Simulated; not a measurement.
# Angle-resolved view of the (001) face of hcp Lu (6-atom slab), part 2 of 3

How far below the vacuum do the levels of the (001) face of hcp Lu (6-atom slab) lie, and where along the normal do they sit?

DFT, PBE, plane-wave PAW, default files, scalar-relativistic (the session's first sound run).

So far, work function, upper face (eV): step 3 (relaxation) 3.38.

## (4) Layer-resolved bands, DOS and potential

The main run: bands along the zone's path, each state's share in the top and middle regions, the DOS and the planar potential.

input.yaml

```yaml
crystal:
  lattice:
    - [3.5031, 0.0, 0.0]
    - [-1.75155, 3.033773592, 0.0]
    - [0.0, 0.0, 26.87725]
  atoms:
    - { symbol: Lu, position: [0.3333333333, 0.6666666667, 0.7538968381] }
    - { symbol: Lu, position: [0.6666666667, 0.3333333333, 0.6537708731] }
    - { symbol: Lu, position: [0.3333333333, 0.6666666667, 0.551631956] }
    - { symbol: Lu, position: [0.6666666667, 0.3333333333, 0.448368044] }
    - { symbol: Lu, position: [0.3333333333, 0.6666666667, 0.3462291269] }
    - { symbol: Lu, position: [0.6666666667, 0.3333333333, 0.2461031619] }
kpoints:
  mp_grid: { grid: [12, 12, 1] }
scf:
  occupations: { method: fermi_dirac, width: 0.05 }
  n_extra_bands: 11
hamiltonian:
  xc: pbe
  pseudopotentials: { kind: paw }
output:
  forces: true
  write_potential: true
  volumetric_format: []
  dos:
    projected: true
    de: 0.05
    e_range: [-30, 12]
    method: { smearing: { sigma: 0.15, scheme: gaussian } }
  eigenstates:
    kpoints:
      - [0.33333333, 0.33333333, 0.0]
      - [0.31666667, 0.31666667, 0.0]
      - [0.3, 0.3, 0.0]
      - [0.28333333, 0.28333333, 0.0]
      - [0.26666667, 0.26666667, 0.0]
      - [0.25, 0.25, 0.0]
      # [... 40 more points ...]
      - [0.36666667, 0.26666667, 0.0]
      - [0.35, 0.3, 0.0]
    e_range: [-8.0, 4.0]
    unfold:
      supercell_matrix: [[1, 0, 0], [0, 1, 0], [0, 0, 1]]
      layers:
        axis: 3
        edges: [0.097278, 0.296166, 0.449937, 0.550063, 0.703834, 0.902722]
```

Launch:

```sh
> dft run input.yaml --threads 4 --pin off --max-ram 14336MiB --backend cpu --events-out ev --progress --plain --runs-dir out
```

Numbers of over 12 decimals in the logs are rounded to 6 here.

The log of the run:

```text
[...]
Crystal: 6 atoms, lattice volume = 285.641 Å³
Basis set: ecut = 420 eV, 5567 PW (Γ), exchange–correlation on 48×48×360 points (8 copies of the dense FFT grid, shifted against one another)
Bands: 86, of which v1, the nominal top of the filled ones, is band 75 counted from 1 (74 counted from 0)
Symmetry: 12 space group operations
[...]
k-points: 19 of 144
[...]
SCF iter   1: F=—  HF=-88393.141459 eV  |F-HF|=—  |Δ(HF+E_count)|=         —  Δρ=5.88e-3  dr2=3.71e0  ethr=1.77e-3  ⟨swp⟩=7.2  Hψ=6282  notcnv=0
[...]
SCF iter  11: F=-88393.068920 eV  HF=-88393.068920 eV  |F-HF|=3.13e-8  |Δ(HF+E_count)|=  5.38e-10  Δρ=2.62e-6  dr2=3.64e-8  ethr=6.67e-11  ⟨swp⟩=11.5  Hψ=16133  notcnv=0
SCF 1 converged in 11 iterations: F = -88393.068920 eV  dr2 = 3.64e-8
[...]
SCF converged after 11 iterations
Free energy (F): -88393.068920 eV
[...]
Internal energy: -88392.957045 eV  (E = F + TS)
E sigma→0 (E₀):  -88393.012982 eV
Entropy (-TS):   -0.111875 eV (-18.646 meV/atom)
Fermi energy:    7.226819 eV
[...]
--- Forces (eV/Å), atoms counted from 1 ---
  atom   1  Lu     0.00000000     0.00000000     0.00157302
  atom   2  Lu     0.00000000    -0.00000000    -0.00093989
  atom   3  Lu     0.00000000     0.00000000    -0.07408913
  atom   4  Lu    -0.00000000    -0.00000000     0.07408913
  atom   5  Lu     0.00000000     0.00000000     0.00093989
  atom   6  Lu    -0.00000000    -0.00000000    -0.00157302
  max |Σ_I F_I| component: 1.39e-17 eV/Å
--- Band table (eV; the first three rows and the last of 19) ---
  k-point 0: bands = [... 71 lower, 4.6437, 7.3075, 7.3094, 7.8495, 8.1164, 8.6009, 9.1766, 9.1766, ... 7 higher]
  k-point 1: bands = [... 71 lower, 4.8106, 7.3286, 7.3320, 7.7309, 8.0159, 8.5427, 8.9390, 8.9550, ... 7 higher]
  k-point 2: bands = [... 71 lower, 5.2691, 7.3092, 7.3473, 7.4413, 7.8004, 8.3393, 8.3721, 8.4208, ... 7 higher]
  k-point 18: bands = [... 71 lower, 6.5726, 6.6722, 6.7178, 6.7606, 6.9616, 6.9616, 7.5789, 7.5789, ... 7 higher]
```

Elapsed: 29 s, on 4 threads of Arm Neoverse V1, shared host; peak memory 1.2 GiB.

This step gave:

```yaml
share_of_occupied_states_in_no_projected_shell: 0.003 of the occupied states in the window
dos_at_the_fermi_level: 13.27 states/eV/cell
work_function_upper_face: 3.379 eV
work_function_lower_face: 3.379 eV
```

A(k,E), total over k along the path and E. Zero: Fermi level.

Ten even steps from '_' (0.1 eV⁻¹) to '@' (55.8 eV⁻¹), each cell a mean:
```
________..__....____..........______....____________________
____..____________..__________..____________________________
..________________________________________________________..
....________..______________________....______________......
____............__________________..____..__________________
::........__________________________________________......::
....____________________________________________________....
____________________________________________________________
____________________________________________________________
______________________________________________..____________
____________________________________________________________
____________________________________________________________
____________________________________________________________
____________________________________________________________
............................................................
@@@@@@@@@@@@@@@@@@@@@@@@@@@@@@@@@@@@@@@@@@@@@@@@@@@@@@@@@@@@
++++++++++++++++++++++++++++++++++++++++++++++++++++++++++++
______________________........______________________________
____________________________________________________________
____________________________________________________________
____________________________________________________________
____________________________________________________________
```
Columns: k along the path (Å⁻¹) from 0 to 2.83; rows upwards: E (eV) from -7.7 to 1.92.

A(k,E), top over k along the path and E. Zero: Fermi level.

Ten even steps from '0' (0.0 eV⁻¹) to '9' (13.4 eV⁻¹), each cell a mean:
```
000000000011111000000000000000
001000000100000100000000000000
100000000000000000000000000001
110000100000000000111111111111
001111001111111111000000000000
000110000000000000000000000000
000000000000000000000000000011
000000000000000000000000000000
000000000000000000000000000000
000000000000000000000000000000
000000000000000000000000000000
000000000000000000000000000000
000000000000000000000000000000
000000000000000000000000000000
000000000000000000000000000000
000000000000000000000000000000
999999999999999999999999999999
111111111111111111111111111111
000000000000000000000000000000
000000000000000000000000000000
000000000000000000000000000000
000000000000000000000000000000
```
Columns: k along the path (Å⁻¹) from 0 to 2.83; rows upwards: E (eV) from -7.7 to 1.92.

A(k,E), middle over k along the path and E. Zero: Fermi level.

Values in eV⁻¹, 12 rows by 16 columns, each cell a mean:
```
0.3 0.5 1.1 1.0 0.7 0.8 0.5 0.7 0.7 0.8 1.1 0.9 1.0 0.9 0.5 0.3
0.7 0.6 0.3 0.5 0.7 0.5 0.6 0.6 0.5 0.6 0.3 0.1 0.1 0.3 0.7 0.7
0.8 1.0 1.2 0.8 0.4 0.1 0.0 0.1 0.3 0.5 0.8 0.8 0.8 0.8 0.8 0.8
1.6 0.7 0.4 0.2 0.0 0.0 0.0 0.0 0.0 0.1 0.3 0.5 0.4 0.5 0.9 1.7
0.2 0.5 0.2 0.3 0.2 0.0 0.0 0.0 0.2 0.3 0.2 0.4 0.6 0.7 0.6 0.1
0.0 0.2 0.4 0.1 0.2 0.3 0.3 0.3 0.3 0.2 0.2 0.5 0.6 0.4 0.0 0.0
0.0 0.0 0.3 0.3 0.2 0.2 0.2 0.2 0.1 0.2 0.4 0.2 0.1 0.1 0.0 0.0
0.2 0.2 0.2 0.5 0.4 0.3 0.3 0.3 0.4 0.5 0.4 0.2 0.2 0.2 0.2 0.2
6.5 6.5 6.5 6.5 6.9 6.9 7.0 7.0 6.9 6.7 6.5 6.6 6.7 6.6 6.5 6.5
0.2 0.2 0.2 0.2 0.2 0.5 0.5 0.5 0.4 0.2 0.2 0.2 0.2 0.2 0.2 0.2
0.0 0.0 0.0 0.0 0.0 0.0 0.1 0.1 0.0 0.0 0.0 0.0 0.0 0.0 0.0 0.0
0.0 0.0 0.0 0.0 0.0 0.0 0.0 0.0 0.0 0.0 0.0 0.0 0.0 0.0 0.0 0.0
```
Columns: k along the path (Å⁻¹) from 0 to 2.83; rows upwards: E (eV) from -7.7 to 1.92.

Peaks of A(k,E) at the labelled points: for each region the eleven nearest the zero at most, each over 6 % of that point's highest, and the highest may be left out; weight and spread sum the levels within three half widths or 0.3 eV, so near peaks share levels. Peaks of the spectral function, the first 40 of 55 rows:

```
point  weight on  E (eV)  A (1/eV)  weight near the peak  rms spread of levels (eV)
    K      total   -4.76     88.75                    28                      0.082
    K      total   -0.94     14.17                     6                      0.118
    K      total   -0.74     18.33                     9                      0.164
    K      total   -0.68     18.19                     9                      0.164
    K      total   -0.52     16.04                     9                      0.176
    K      total   -0.26     13.97                     5                      0.123
    K      total    0.36     13.39                     4                      0.125
    K      total     0.6     14.08                     6                      0.191
    K      total    0.82     13.91                     4                      0.109
    K      total    1.16     13.14                     2                          0
    K        top   -5.42     40.62                 6.993                      0.017
    K        top   -0.66     3.461                 1.018                      0.134
    K        top    0.36     3.748                 1.497                      0.121
    K        top     0.6     6.305                 1.911                      0.167
    K        top    0.82     3.052                 1.359                        0.1
    K        top    1.16     2.717                  0.41                          0
    K     middle   -4.92     33.49                 5.983                      0.023
    K     middle   -0.94     2.436                 0.991                      0.101
    K     middle   -0.74      4.04                 1.859                      0.166
    K     middle   -0.52     4.983                  1.69                      0.149
    K     middle    0.82     2.375                 0.361                      0.016
    K     middle    1.16     2.496                 0.384                          0
    Γ      total   -4.92      78.8                    29                      0.085
    Γ      total   -4.78      83.9                    29                      0.085
    Γ      total   -4.04     7.033                     1                          0
    Γ      total   -3.16     6.659                     1                          0
    Γ      total   -2.58     6.532                     1                          0
    Γ      total    0.08     12.87                     2                      0.001
    Γ      total    0.62     6.793                     2                      0.133
    Γ      total    0.88     6.616                     2                      0.133
    Γ      total    1.38      6.74                     1                          0
    Γ        top   -5.42     37.16                 7.205                      0.029
    Γ        top    0.08     5.776                 0.905                      0.001
    Γ        top    1.96     8.836                 1.884                      0.067
    Γ     middle   -5.86     1.806                 0.266                          0
    Γ     middle   -4.92     29.37                 6.215                      0.038
    Γ     middle    0.62     1.984                 0.481                      0.129
    M      total   -1.86      7.32                     3                      0.189
    M      total   -1.62     7.305                     3                      0.176
    M      total   -1.44     6.978                     2                      0.093
```

The DOS has structure finer than the step of the table below, so its rows give means over 2 eV, whole bins alone (the curve runs from -29.4 to 1.68 eV). Peaks (eV: height): total -26.7: 49.8, -5.4: 101, -4.8: 155; Lu 4f -5.4: 100, -4.8: 154; Lu 5d 0.0: 11.4, 1.4: 10.0; Lu 6s -4.4: 1.06, -3.6: 1.35, -3.0: 1.68, -2.4: 1.77; Lu 6p* 0.1: 1.15, 0.5: 1.17, 1.4: 1.03.

* holds the states left over by the projection beside any projected weight of its own. The DOS by E, zero at the Fermi level; means over each step; values in states/eV/cell:

```csv
E (eV),total,Lu 4f,Lu 5d,Lu 6s,Lu 6p*,Lu 5p
-28,7.17,1.8e-4,0.0639,0.0231,0,7.08
-26,10.8,3.5e-4,0.0894,0.0288,0,10.7
-24,0,0,0,0,0,0
-22,0,0,0,0,0,0
-20,0,0,0,0,0,0
-18,0,0,0,0,0,0
-16,0,0,0,0,0,0
-14,0,0,0,0,0,0
-12,0,0,0,0,0,0
-10,0,0,0,0,0,0
-8,0,0,0,0,0,0
-6,18.4,18.2,0.0173,0.202,0.00390,0
-4,25.2,23.8,0.340,1.05,0.0377,0
-2,3.69,0.00717,2.50,1.08,0.106,0
0,7.86,0.0123,6.86,0.422,0.573,0
```

Simulated valence spectra by photon energy, shown to 13 eV, since a deeper line would dwarf them at some energies; the 100 % can be that line's tail at the edge; this run's widths, added to any smearing of the DOS itself: Gaussian 0.35 eV, Lorentzian 0.2 eV. Table of intensity by binding energy, zero at the Fermi level; values in % of the maximum within 13 eV:

| binding energy (eV) | 21.2 eV | 40.8 eV | 1486.7 eV | 5414.7 eV | 9251.7 eV |
| --- | --- | --- | --- | --- | --- |
| -1.0 | 2.28 | 1.00 | 0.121 | 0.252 | 0.418 |
| -0.5 | 7.06 | 2.95 | 0.197 | 0.579 | 1.03 |
| 0.0 | 67.1 | 27.3 | 0.945 | 4.46 | 8.38 |
| 0.5 | 83.7 | 33.2 | 1.18 | 5.57 | 10.4 |
| 1.0 | 49.5 | 19.3 | 0.831 | 3.62 | 7.02 |
| 1.5 | 46.2 | 18.4 | 0.875 | 3.73 | 7.64 |
| 2.0 | 37.0 | 14.6 | 0.881 | 3.48 | 7.48 |
| 2.5 | 25.2 | 9.87 | 0.921 | 3.06 | 6.83 |
| 3.0 | 14.3 | 6.16 | 1.11 | 2.69 | 5.92 |
| 3.5 | 7.82 | 4.27 | 1.78 | 2.85 | 5.27 |
| 4.0 | 6.14 | 5.48 | 4.56 | 5.43 | 7.58 |
| 4.5 | 17.1 | 31.6 | 40.9 | 41.2 | 42.4 |
| 5.0 | 33.3 | 69.0 | 89.1 | 88.8 | 88.8 |
| 5.5 | 24.9 | 90.2 | 57.8 | 55.1 | 54.7 |
| 6.0 | 3.31 | 10.6 | 7.26 | 7.04 | 7.18 |
| 6.5 | 1.00 | 2.53 | 1.94 | 1.92 | 1.99 |
| 7.0 | 0.568 | 1.25 | 0.976 | 0.984 | 1.05 |
| 7.5 | 0.385 | 0.769 | 0.596 | 0.613 | 0.672 |
| 8.0 | 0.285 | 0.534 | 0.404 | 0.425 | 0.483 |
| 8.5 | 0.223 | 0.401 | 0.293 | 0.316 | 0.374 |
| 9.0 | 0.181 | 0.317 | 0.223 | 0.248 | 0.306 |
| 9.5 | 0.151 | 0.262 | 0.175 | 0.202 | 0.262 |
| 10.0 | 0.128 | 0.224 | 0.142 | 0.170 | 0.232 |
| 10.5 | 0.111 | 0.196 | 0.117 | 0.146 | 0.211 |
| 11.0 | 0.0966 | 0.177 | 0.0989 | 0.130 | 0.197 |
| 11.5 | - | 0.162 | 0.0846 | 0.117 | 0.188 |
| 12.0 | - | 0.152 | 0.0734 | 0.108 | 0.182 |
| 12.5 | - | 0.144 | 0.0644 | 0.101 | 0.180 |

Maxima picked by a test of local sharpness, so broad peaks and shoulders can be missing; peaks within 0.45 eV of a curve's cut are left out. Valence peaks, by row:

```csv
photon energy (eV),binding energy (eV),height (% of the maximum within 13 eV),main shell,its share (%)
21.2,5.35,28.74,Lu 4f,95.86
21.2,4.85,37.09,Lu 4f,93.28
21.2,0.25,100,Lu 5d,99.39
40.8,27.3,364.5,Lu 5p,99.67
40.8,26.8,250.7,Lu 5p,99.5
40.8,5.4,100,Lu 4f,99.47
40.8,4.85,70.67,Lu 4f,98.59
40.8,0.25,40.32,Lu 5d,99.2
1487,26.75,16.74,Lu 5p,99.65
1487,4.85,100,Lu 4f,99.93
5415,26.75,212.1,Lu 5p,99.85
5415,4.85,100,Lu 4f,99.27
5415,0.25,6.575,Lu 5d,91.71
9252,26.75,632,Lu 5p,99.89
9252,4.85,100,Lu 4f,97.64
9252,0.25,12.35,Lu 5d,87.85
```

The planar mean, electrostatic potential oscillates, so the rows of the table below give means over windows of 2.76 Å about each position, cut where the curve ends. Its maxima inside the range that stand out by 2 % of the span (Å: eV): 7.9: 0.317, 10.8: 0.380, 13.4: 0.527, 16.1: 0.380, 19.0: 0.317. Its minima: 6.6: -17.0, 9.3: -16.3, 12.1: -16.6, 14.8: -16.6, 17.6: -16.3, 20.3: -17.0.

From the Fermi level. Planar mean, electrostatic potential against z; means over each step:

| z (Å) | planar mean, electrostatic potential (eV) |
| --- | --- |
| 1.38 | 3.38 |
| 4.14 | 2.54 |
| 6.90 | -7.42 |
| 9.66 | -6.93 |
| 12.42 | -7.03 |
| 15.18 | -7.04 |
| 17.94 | -6.99 |
| 20.70 | -7.08 |
| 23.46 | 3.18 |
| 26.22 | 3.38 |

Window up to 1.7 eV. Shell moments, by row:

| element | shell | occupied states an atom | centre of occupied part (eV) | rms width of occupied part (eV) | centre up to the window's top (eV) | rms width up to the window's top (eV) |
| --- | --- | --- | --- | --- | --- | --- |
| Lu | 6s | 0.8572 | -3.484 | 3.642 | -2.949 | 3.69 |
| Lu | 5p | 5.931 | -26.94 | 0.3303 | -26.94 | 0.3303 |
| Lu | 6p* | 0.1092 | -1.277 | 1.332 | 0.1081 | 1.315 |
| Lu | 5d | 2.114 | -1.769 | 4.096 | -0.4161 | 3.176 |
| Lu | 4f | 13.99 | -5.033 | 0.3173 | -5.032 | 0.3327 |

Recipe: projected DOS times atomic cross section and asymmetry factor (linear light, 0° from the polarisation), occupied states only, Fermi edge at 300 K, a Lorentzian width of 0.2 eV growing by 0 eV per eV of binding energy, and a resolution of 0.35 eV. Each atom is damped by exp[−depth/(λ cos θ)], θ = 45° from the normal, λ from the universal curve. Curves are cut 10 eV under the photon energy, above any shell that the free atom's threshold puts out of reach, or at the lower edge of the window: 11.2 eV at 21.2 eV, 29.4 eV at 40.8 eV, 29.4 eV at 1486.7 eV, 29.4 eV at 5414.7 eV and 29.4 eV at 9251.7 eV. A star in tables and legends marks shells that hold the states left over by the projection (0.3 % of the filled ones), a stand-in for orbitals that the files don't project on. Matrix elements of the solid and inelastic losses aren't modelled, nor non-dipole terms, which matter above 3 keV.

Share of each shell in the spectrum's area (%), by photon energy:

```
shell  21.2 eV  40.8 eV  1486.7 eV  5414.7 eV  9251.7 eV
Lu 6s      0.0      0.1        0.2        1.0        1.6
Lu 5p      0.0     69.8       15.3       67.3       84.3
Lu 5d     81.5     12.0        1.7        3.1        2.3
Lu 4f     18.0     18.1       82.8       28.5       11.8
```

Regions along c: top from 18.9 to 24.3 Å, middle from 12.1 to 14.8 Å. The middle region lies between layers and holds no atom.

States with weight above 0.08 nearest the zero at K of the zone, within the window kept, -5.9 to 2.0 eV (levels that the program groups as degenerate share a row):

| E (eV) | weight, total | weight, top | weight, middle |
| --- | --- | --- | --- |
| -0.75 | 2.00 | 0.16 | 0.54 |
| -0.68 | 1.00 | 0.24 | 0.11 |
| -0.65 | 1.00 | 0.28 | 0.00 |
| -0.56 | 1.00 | 0.00 | 0.16 |
| -0.51 | 1.00 | 0.04 | 0.61 |
| -0.47 | 1.00 | 0.00 | 0.10 |
| -0.27 | 2.00 | 0.32 | 0.17 |
| 0.35 | 2.00 | 0.55 | 0.17 |
| 0.60 | 1.00 | 0.47 | 0.00 |
| 0.60 | 1.00 | 0.47 | 0.00 |

The largest force component on a free atom is 0.002 eV/Å, so the atoms are at rest for these settings too. At the Fermi level the DOS is 13.27 states/eV a cell, and on the broadened curves Lu 5d holds 86 % of the total there.

(Part 2 of 3 ends here.)

[Logs are printed without paths, hosts, clocks, repeated set-up lines and the standing remarks that a program may print on its own settings, such as how far it seeks lower states.]

[Hosts, paths, dates, database ids (printed as entryN), source tags and the programs' standing remarks are cut or masked in the printed files.]

[Maps of the electrostatic potential energy from the program leave out the sawtooth potential of an applied field or a dipole correction, so their vacuum need not be flat; work functions include it.]
